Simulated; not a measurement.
# Charge state +1 of V_Al in AlN (F-43m), part 2 of 2

Aim: the structure, spin and electronic states of V_Al in AlN (F-43m) with charge +1. The model is a cell of 54 host atoms with 1 Al taken out.

Plane-wave PAW DFT, r2SCAN; relaxation and single points of a defect supercell at fixed charge in a uniform background.

So far: The starting structure; Geometry, r2SCAN.

## (3) Single point on the relaxed structure

Level of this step: plane-wave PAW DFT, r2SCAN; single point of a charged defect supercell on the structure relaxed with r2SCAN; PAW set soft_1.

The relaxed structure is kept and the sampling changed to a 2×2×2 shifted mesh. This run also reports how far each state near the gap is spread, and the spin density at the nuclei.

The sampling is now a 2×2×2 shifted mesh.

File qp1_M2.point/input.yaml:

```yaml
crystal:
  checkpoint: "../qp1_M2.relax.run"
  host: checkpoint
total_charge: 1
basis:
  ecutwfc: 500
  xc_grid: 2
hamiltonian:
  xc: r2scan
  pseudopotentials: { kind: paw, paw: { folder: soft_1 } }
kpoints:
  mp_grid: { grid: [2, 2, 2], shift: [0.5, 0.5, 0.5] }
magnetization:
  spin_polarized: true
  initial_magnetization: 2
  spin_locking: { lock_magnetization: hard }
scf:
  occupations: { method: fermi_dirac, width: 0.01 }
  max_iter: 60
output:
  forces: true
  eigenvalues: true
  charged_corrections:
    epsilon: 4.64
    static_epsilon: 8.51
    defect_position: [0.333333, 0.666667, 0.666667]
  eigenstates: { localisation: true }
  populations: true
  efg: {}
checkpoint:
  read: "../qp1_M2.relax.run"
  write: "../qp1_M2.point.run"
  compress: false
  write_wavefunctions: false
  write_every: 100000
```

On the command line:

```bash
> dft run input.yaml --threads 8 --pin off --max-ram 15073MiB --backend cpu --events-out ev --progress --plain --runs-dir out
```

Numbers of over 12 decimals in the logs are rounded to 6 here.

The program printed:

```text
[...]
crystal.checkpoint: the structure is that of <dir>, a `relax` run, at its step 7: its result, under r2scan at a charge of 1 e; 53 atoms read, 0 with a starting moment; crystal.structure_sha256 for this input is
[...]
Crystal: 53 atoms, lattice volume = 513.928 Å³
Basis set: ecut = 500 eV, 13107 PW (Γ), exchange–correlation on 144×144×144 points (8 copies of the dense FFT grid, shifted against one another)
Bands: 160, of which v1, the nominal top of the filled ones, is band 106 counted from 1 (105 counted from 0)
Symmetry: 1 space group operations
[...]
k-points: 4 of 8 (time reversal used)
[...]
Stability of the state it starts from, as read at its close in the collinear treatment: not read, because the mixer in use, unlike msr1, does not test its closes by its own steps (another_mixer); its run was given moments
Starting moments: Σ|m| = 2 μB on 53 of 53 sites; this step starts from the density that it was given
[...]
SCF iter  10: F=-24522.339437 eV  HF=-24522.339437 eV  |F-HF|=3.39e-9  |Δ(HF+E_count)|=   1.50e-7  Δρ=2.32e-6 (↑2.32e-6 ↓2.19e-6)  dr2=8.63e-8  dr2_τ=8.51e-10  dr2_m=1.16e-9  M=2.000 μB ∫|m|=3.854 μB  ethr=4.72e-11  ⟨swp⟩=16.4  Hψ=8262  notcnv=0
SCF 1 converged in 10 iterations: F = -24522.339437 eV  dr2 = 8.63e-8
[...]
this state was not tested for a lower state beside it, because the mixer in use, unlike msr1, does not test its closes by its own steps (another_mixer; see scf.mixing.algorithm and scf.lower_state_search)
SCF converged after 10 iterations
Magnetization: 2.0000 μB (107.0000 up, 105.0000 down)
Absolute magnetization: 3.8621 μB (∫|ρ↑−ρ↓|, with the PAW one-centre terms)
[...]
Per-site moments (μB) at R_I (Å): [(3.8393897411783634e-5, 0.755530), (0.000876317, 0.753003), (4.1782206262122495e-5, 0.755558), [... 50 left out ...]
Free energy (F): -24522.339437 eV
[...]
Internal energy: -24522.339437 eV  (E = F + TS)
E sigma→0 (E₀):  -24522.339437 eV
Fermi energy:    7.547004 (↑ 7.901037, ↓ 7.543807) eV
[...]
--- Forces (eV/Å), atoms counted from 1 ---
  atom   1  Al     0.06645738     0.04349940     0.05118173
  atom   2  N     -0.04547522    -0.05904825    -0.07219999
  [... 2 atoms left out ...]
  atom   5  Al     0.17100812    -0.07010410    -0.07360064
  [... 7 atoms left out ...]
  atom  13  Al     0.08803899     0.04281104    -0.01973995
  [... 4 atoms left out ...]
  atom  18  N     -0.05305784     0.00408443     0.01526055
  [... 2 atoms left out ...]
  atom  21  Al    -0.07167892    -0.07759564     0.16890766
  [... 1 atom left out ...]
  atom  23  Al     0.08635078     0.05567133     0.09275535
  [... 1 atom left out ...]
  atom  25  Al    -0.16271304     0.10410371    -0.00398501
  [... 4 atoms left out ...]
  atom  30  N      0.04686233    -0.09429479     0.04568841
  atom  31  Al     0.05583003     0.08799254     0.02101599
  [... 2 atoms left out ...]
  atom  34  N      0.01587560     0.00261288    -0.04990715
  atom  35  N     -0.07641263    -0.08017687    -0.07536675
  [... 18 atoms left out ...]
  max |Σ_I F_I| component: 1.60e-2 eV/Å
--- PAW observables at the nuclei: V_zz in 10²¹ V/m², potentials from the cell's mean, atoms counted from 1 ---
  [... 8 lines on atoms farther from the defect left out ...]
  atom   5  Al V_zz =    +1.215815   η = 0.3116   by run symmetry: allowed
            electrostatic potential = -1232.426407 V   contact ρ = 10108.664950 e/Å³   contact ρ_s (e/Å³): all electrons -0.186380, valence -0.179171
  [... 14 lines on atoms farther from the defect left out ...]
  atom  13  Al V_zz =    +0.969298   η = 0.2180   by run symmetry: allowed
[...]
atom  18  N  V_zz =   +11.234348   η = 0.0075   by run symmetry: allowed
[...]
atom  21  Al V_zz =    +1.214022   η = 0.3064   by run symmetry: allowed
[...]
atom  23  Al V_zz =    +1.265671   η = 0.2603   by run symmetry: allowed
[...]
atom  25  Al V_zz =    +1.343119   η = 0.3518   by run symmetry: allowed
[...]
atom  30  N  V_zz =   +12.553068   η = 0.0010   by run symmetry: allowed
[...]
atom  31  Al V_zz =    +1.095363   η = 0.2117   by run symmetry: allowed
[...]
atom  34  N  V_zz =   +11.234491   η = 0.0075   by run symmetry: allowed
[...]
atom  35  N  V_zz =   +11.205149   η = 0.0065   by run symmetry: allowed
[...]
--- Charged-cell corrections in eV (Makov–Payne, q = +1.000 e, ε = 4.640 of the electrons, 8.510 with the ions) ---
[...]
E_corr1          = +0.559512  (monopole, q²α_M/2εL)
  F Makov-Payne    = n/a  (the rows are of the electrons' constant alone; dft place-levels tells what screens the charge)
[...]
--- Band table (eV; the first three rows and the last of 8) ---
[...]
[... further k-points left out ...]
--- Löwdin populations: 53 sites ---
  site symbol       q [e]    m [muB]
     0     Al      1.8332     0.0001
     1      N      6.0764     0.0013
  [... 2 atoms left out ...]
     4     Al      1.8398    -0.0207
  [... 7 atoms left out ...]
    12     Al      1.8367    -0.0154
  [... 4 atoms left out ...]
    17      N      5.7229     0.8606
  [... 2 atoms left out ...]
    20     Al      1.8398    -0.0207
  [... 1 atom left out ...]
    22     Al      1.8384    -0.0205
  [... 1 atom left out ...]
    24     Al      1.8367     0.0167
  [... 4 atoms left out ...]
    29      N      5.7122    -0.7798
    30     Al      1.8357    -0.0155
  [... 2 atoms left out ...]
    33      N      5.7229     0.8606
    34      N      5.7257     0.8578
  [... 18 atoms left out ...]
  spilling = 0.007998 (of n_electrons = 212.000000)
```

The job ended after 1.8 min (8 threads of Arm Neoverse N1, shared host; peak memory 4.1 GiB).

Under r2SCAN at a 2×2×2 shifted mesh the largest force component on this structure is 0.17 eV/Å, so it isn't at rest in these settings.

States next to the filling edge at the first k-point, on the run's own zero (eigenstates.tsv). The participation number counts the atoms that a state is spread over, of 53; bands count from 0.

```tsv
spin	band	energy (eV)	occupation	participation	largest share on	share
down	99	6.908	1.00	25.7	N43	0.09
down	100	6.950	1.00	29.0	N20	0.07
down	101	7.014	1.00	31.2	N49	0.06
down	102	7.022	1.00	30.3	N35	0.06
down	103	7.214	1.00	28.2	N39	0.06
down	104	7.218	1.00	28.1	N43	0.07
down	105	8.119	0.00	7.6	N35	0.20
down	106	9.137	0.00	3.7	N35	0.48
down	107	9.392	0.00	3.6	N18	0.37
down	108	12.793	0.00	48.6	Al9	0.03
down	109	12.836	0.00	47.4	Al9	0.04
up	101	6.895	1.00	27.9	N28	0.07
up	102	6.907	1.00	29.4	N26	0.06
up	103	6.963	1.00	31.2	N49	0.06
up	104	6.998	1.00	31.2	N20	0.05
up	105	7.193	1.00	25.6	N43	0.08
up	106	7.223	1.00	29.8	N2	0.06
up	107	8.808	0.00	2.2	N30	0.66
up	108	12.742	0.00	48.6	Al9	0.03
up	109	12.825	0.00	47.2	Al9	0.04
up	110	12.835	0.00	47.3	Al9	0.04
up	111	13.547	0.00	51.5	Al33	0.03
```

Under r2SCAN at the first k-point of a 2×2×2 shifted mesh, the highest filled state is spin up, spread over 30 of 53 atoms, and the lowest empty one, 0.90 eV above it, is spin down, spread over 8 of 53 atoms.

Löwdin populations of the atoms near the centre, and their excess over far atoms of the same element, which can also hold differences between inequivalent host sites (the log counts sites from 0):

```tsv
atom	distance from the centre (Å)	electrons	excess
N18	1.99	5.723	-0.340
N34	2.00	5.723	-0.340
N35	2.01	5.726	-0.338
N30	2.01	5.712	-0.351
Al5	3.01	1.840	0.004
Al13	3.01	1.837	0.001
Al31	3.01	1.836	0.000
Al23	3.01	1.838	0.002
```

The largest moments in the atoms' spheres: N34 0.56, N18 0.56, N35 0.55, N30 -0.50, N53 0.06, N32 0.06 μB.

Isotropic hyperfine couplings from the contact spin densities (Fermi contact term with core polarisation, no dipolar part), the largest:

```tsv
atom	isotope	distance from the centre (Å)	contact spin density (e/Å³)	A (MHz)
N34	14N	2.00	0.846	20.2
N18	14N	1.99	0.845	20.2
N35	14N	2.01	0.828	19.8
Al5	27Al	3.01	-0.186	-16.1
Al21	27Al	3.01	-0.186	-16.1
Al23	27Al	3.01	-0.186	-16.0
Al46	27Al	3.02	0.176	15.2
Al25	27Al	3.02	0.176	15.2
Al29	27Al	3.03	0.173	15.0
N30	14N	2.01	-0.608	-14.6
```

From the caveats of place-levels on the r2SCAN run of this state at a 2×2×2 shifted mesh, each cut to its opening words:

- charge +1 (2 μB): its alignment with the host at atomic sites is doubtful: the mean over the far sites moves by -0.1638 eV from their farther parts to their nearer, more than [...]
- charge +1 (2 μB): flagged: stability check not made

## (4) What came out

| Property | Result |
| --- | --- |
| charge | +1 |
| total moment | 2.00 μB, locked in the input |
| energy gained in the first finished relaxation of this state as set up | 2.55 eV, from the randomly displaced start |
| largest displacement from the ideal sites | 0.18 Å |
| atoms nearest to the centre | N 1.99, N 2.00, N 2.01, N 2.01, Al 3.01, Al 3.01, Al 3.01, Al 3.01, Al 3.01, Al 3.02, Al 3.02, Al 3.02, Al 3.02, Al 3.02 Å |
| correction by place-levels, image charge and alignment (r2SCAN) | -0.12 eV |
| highest filled state at the first k-point | spin up, spread over 30 of 53 atoms |
| lowest empty state at the first k-point | 0.90 eV above it, spin down, spread over 8 of 53 atoms |
| largest moment in an atom's sphere | 0.56 μB on N34; 2 others come within a tenth of that |

In words: At charge +1 the cell relaxes by 2.55 eV from its start (a figure that depends in part on that start) in its first finished relaxation; after the last one (r2SCAN) atoms stand up to 0.18 Å from the ideal sites; at the first k-point the highest filled state is spread over 30 of 53 atoms and the lowest empty one lies 0.90 eV above it. place-levels (r2SCAN) holds charge +1 at 2 μB (lowest) and 0 μB (0.96 eV over the lowest), and puts (+1/0) at 0.25 eV above the valence top, with a gap of 3.99 eV. The energy fell by 2.554 eV from the randomly displaced start; against the sites as typed, N30 ends farthest off, by 0.18 Å, once the mean shift is taken out. Against a neutral run at the same places, place-levels reads the difference in charge as narrow (1.00 Å where it is widest against the cell, wide from 1.27 Å); the carrier so read can be that of either run. Limits: the images are only 9.0 Å apart; r2SCAN makes the gap too small and tends to spread out bound carriers; force components of up to 0.17 eV/Å remain in a run at the final settings.

[Logs are printed without paths, hosts, clocks, repeated set-up lines and the standing remarks that a program may print on its own settings, such as how far it seeks lower states.]

[Hosts, paths, dates, database ids (printed as entryN), source tags and the programs' standing remarks are cut or masked in the printed files.]

[A defect's name tells the site on which it was built; relaxed atoms can leave that site.]

[For some hosts the program warned that the k-mesh of the response run may be too coarse for force constants and the static dielectric constant; such warnings are not shown here.]
